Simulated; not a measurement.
# Cost against accuracy in the optics of KZnF3

Aim: to see which settings the spectrum of KZnF3 depends on, and what each costs.

Method: DFT, PBE, plane-wave PAW, default files, scalar-relativistic, independent-particle optical response without local fields.

Report form: the programs' logs are mostly left out.

## 1. The structure

It takes space group Pm-3m (No. 221, cubic). The conventional cell has a = 4.050 Å, b = 4.050 Å, c = 4.050 Å, α = 90.00°, β = 90.00°, γ = 90.00°. Nearest to Zn lie 6 F at 2.02 Å. Nearest to K lie 12 F at 2.86 Å. Nearest to F lie 2 Zn at 2.02 Å and 4 K at 2.86 Å. Farther neighbours and most contacts between anions are not listed.

As a file:

```cif
data_structure
_symmetry_space_group_name_H-M 'P 1'
_symmetry_Int_Tables_number 1
_cell_length_a 4.0500
_cell_length_b 4.0500
_cell_length_c 4.0500
_cell_angle_alpha 90.000
_cell_angle_beta 90.000
_cell_angle_gamma 90.000
_cell_volume 66.43
loop_
_atom_site_label
_atom_site_type_symbol
_atom_site_fract_x
_atom_site_fract_y
_atom_site_fract_z
_atom_site_occupancy
Zn1 Zn 0.50000 0.50000 0.50000 1
K2 K 0.00000 0.00000 0.00000 1
F3 F 0.50000 0.00000 0.50000 1
F4 F 0.00000 0.50000 0.50000 1
F5 F 0.50000 0.50000 0.00000 1
```

## 2. Spectrum

With the density converged, the vertical transitions are summed over the zone.

Contents of input.yaml:

```yaml
crystal:
  lattice:
    - [4.05, 0.0, 0.0]
    - [0.0, 4.05, 0.0]
    - [0.0, 0.0, 4.05]
  atoms:
    - { symbol: Zn, position: [0.5, 0.5, 0.5] }
    - { symbol: K, position: [0.0, 0.0, 0.0] }
    - { symbol: F, position: [0.5, 0.0, 0.5] }
    - { symbol: F, position: [0.0, 0.5, 0.5] }
    - { symbol: F, position: [0.5, 0.5, 0.0] }
kpoints:
  mp_grid: { grid: [6, 6, 6] }
scf:
  occupations: { method: fixed }
hamiltonian:
  xc: pbe
  pseudopotentials: { kind: paw }
output:
  optics:
    e_range: [0, 25]
    de: 0.05
    sigma: 0.2
    nscf_kmesh: { grid: [6, 6, 6] }
    bands: auto
```

The run is started by

```
$ dft run input.yaml --threads 2 --pin off --max-ram 5120MiB --backend cpu --events-out ev --progress --plain --runs-dir out
```

It took 33 s on 2 threads of Arm Neoverse V2, shared host; peak memory 0.73 GiB; 65 s of CPU time.

Read-outs, printed or worked out from the files:

```
electronic dielectric constant ε∞, mean over x, y and z (by symmetry where fewer were run) : 2.467
absorption onset, first axis (α over 10⁴ cm⁻¹, or the direct gap if that lies higher)      : 5.689 eV
main peak of Im epsilon, first axis                                                        : 21.71 eV
least direct gap on the mesh                                                               : 5.689 eV
bands summed                                                                               : 95
spectra valid up to                                                                        : 56.3737 eV
program's estimate of the k-sum error in Im epsilon                                        : 0.03 %
electrons in the f-sum                                                                     : 25.94
```

The Im ε, any direction has structure finer than the step of the table below, so its rows give means over 1 eV, whole bins alone (the curve runs from 0 to 25 eV). Peaks (eV: height): 7.8: 1.66, 11.1: 1.92, 13.1: 2.53, 15.3: 2.09, 21.7: 5.55, 23.2: 1.61.

The Im ε, any direction by photon energy; means over each step:

photon energy (eV), Im ε, any direction and a bar:
```
        4       0.00 
        5       0.00 
        6       0.50 ####
        7       1.19 ###########
        8       1.38 ############
        9       1.04 #########
       10       0.96 #########
       11       1.66 ###############
       12       0.97 #########
       13       1.81 ################
       14       1.41 #############
       15       1.67 ###############
       16       1.56 ##############
       17       1.37 ############
       18       0.92 ########
       19       1.01 #########
       20       2.04 ##################
       21       2.29 ####################
       22       3.37 ##############################
       23       1.19 ###########
       24       1.09 ##########
```

## 3. A changed input

In this try the input is made faulty on purpose, to show what that does.

Changes to input.yaml since step 2:

```diff
@@ -15,2 +15,3 @@
   occupations: { method: fixed }
+  max_iter: 60
 hamiltonian:
@@ -25 +26,2 @@
     bands: auto
+    scheme: lorentzian
```

It took 0.01 s on 2 threads; peak memory 0.09 GiB.

The run ended with an error.

The program's message: “Error: YAML parse error: error: line 27 column 5: unknown variant `lorentzian`, expected one of fermi_dirac, gaussian, methfessel_paxton”

The change that led to it: output.optics.scheme = "lorentzian".

The cure is to go back to the base run's input.

## 4. Settings drawn wide

A setting or two is moved away from the usual value to see whether the spectrum cares.

Changes to input.yaml since step 3:

```diff
@@ -14,4 +14,3 @@
 scf:
-  occupations: { method: fixed }
-  max_iter: 60
+  occupations: { method: tetrahedron }
 hamiltonian:
@@ -26,2 +25 @@
     bands: auto
-    scheme: lorentzian
```

The job ended after 33 s (2 threads; peak memory 0.73 GiB).

The Im ε has structure finer than the step of the table below, so its rows give means over 1 eV, whole bins alone (the curve runs from 0 to 25 eV). Peaks (eV: height): base run 7.8: 1.66, 11.1: 1.92, 13.1: 2.53, 15.3: 2.09, 21.7: 5.55, 23.2: 1.61; settings drawn wide 7.8: 1.66, 11.1: 1.92, 13.1: 2.53, 15.3: 2.09, 21.7: 5.55, 23.2: 1.61.

The runs together. Im ε against photon energy; means over each step:

| photon energy (eV) | base run | settings drawn wide |
| --- | --- | --- |
| 4 | 0 | 0 |
| 5 | 0.00133 | 0.00133 |
| 6 | 0.502 | 0.502 |
| 7 | 1.19 | 1.19 |
| 8 | 1.38 | 1.38 |
| 9 | 1.04 | 1.04 |
| 10 | 0.961 | 0.961 |
| 11 | 1.66 | 1.66 |
| 12 | 0.970 | 0.970 |
| 13 | 1.81 | 1.81 |
| 14 | 1.41 | 1.41 |
| 15 | 1.67 | 1.67 |
| 16 | 1.56 | 1.56 |
| 17 | 1.37 | 1.37 |
| 18 | 0.921 | 0.921 |
| 19 | 1.01 | 1.01 |
| 20 | 2.04 | 2.04 |
| 21 | 2.29 | 2.29 |
| 22 | 3.37 | 3.37 |
| 23 | 1.19 | 1.19 |
| 24 | 1.09 | 1.09 |

ε∞ stays at 2.47, the least direct gap stays at 5.69 eV, the onset stays at 5.69 eV and the main peak stays at 21.7 eV, at about the same cost.

## 5. Settings drawn wide

The geometry of step 2 again, with the dispersion term changed.

A run with unusual but legal settings.

Changes to input.yaml since step 4:

```diff
@@ -14,3 +14,3 @@
 scf:
-  occupations: { method: tetrahedron }
+  occupations: { method: fixed }
 hamiltonian:
@@ -18,2 +18,3 @@
   pseudopotentials: { kind: paw }
+  dispersion: d4
 output:
```

Run time: 33 s. Hardware: 2 threads; peak memory 0.73 GiB; 65 s of CPU time.

The Im ε has structure finer than the step of the table below, so its rows give means over 1 eV, whole bins alone (the curve runs from 0 to 25 eV). Peaks (eV: height): base run 7.8: 1.66, 11.1: 1.92, 13.1: 2.53, 15.3: 2.09, 21.7: 5.55, 23.2: 1.61; settings drawn wide 7.8: 1.66, 11.1: 1.92, 13.1: 2.53, 15.3: 2.09, 21.7: 5.55, 23.2: 1.61.

The runs together. The Im ε by photon energy; means over each step:

(Unchanged from step 4.)

ε∞ stays at 2.47, the least direct gap stays at 5.69 eV, the onset stays at 5.69 eV and the main peak stays at 21.7 eV, at about the same cost.

## 6. Runs side by side

Missteps, static runs and runs along another axis are left out of this table.

Times are for 2 threads of Arm Neoverse V2, shared host. The runs compared:

| no. | run | electronic dielectric constant ε∞, mean over x, y and z (by symmetry where fewer were run) | absorption onset, first axis (α over 10⁴ cm⁻¹, or the direct gap if that lies higher) (eV) | main peak of Im epsilon, first axis (eV) | time | memory (GiB) |
| --- | --- | --- | --- | --- | --- | --- |
| 1 | spectrum | 2.467 | 5.689 | 21.71 | 33 s | 0.73 |
| 2 | settings drawn wide | 2.467 | 5.689 | 21.71 | 33 s | 0.73 |
| 3 | settings drawn wide | 2.467 | 5.689 | 21.71 | 33 s | 0.73 |

## 7. Outcome

```yaml
electronic_dielectric_constant_eps_infinity_mean_over_x_y_and_z_by_symmetry_where_fewer_were_run_independent_particles: 2.47
absorption_onset_first_axis_alpha_over_1e4_cm_minus1_or_the_direct_gap_if_that_lies_higher: 5.69 eV
main_peak_of_im_epsilon_first_axis: 21.7 eV
```

ε∞ changes by under 1 % in “settings drawn wide” and “settings drawn wide”. Lines 0.2 eV wide carry a tail of absorption under the direct gap, past the threshold already at 5.59 eV. Excitons and phonon-assisted transitions are missing, and so are local fields; PBE gaps are as a rule too small, which pulls the onset down and ε∞ up. In the base run ε includes the program's bounded estimate of what the bands above those summed add.

[Logs are printed without paths, hosts, clocks, repeated set-up lines and the standing remarks that a program may print on its own settings, such as how far it seeks lower states.]

[Hosts, paths, dates, database ids (printed as entryN), source tags and the programs' standing remarks are cut or masked in the printed files.]
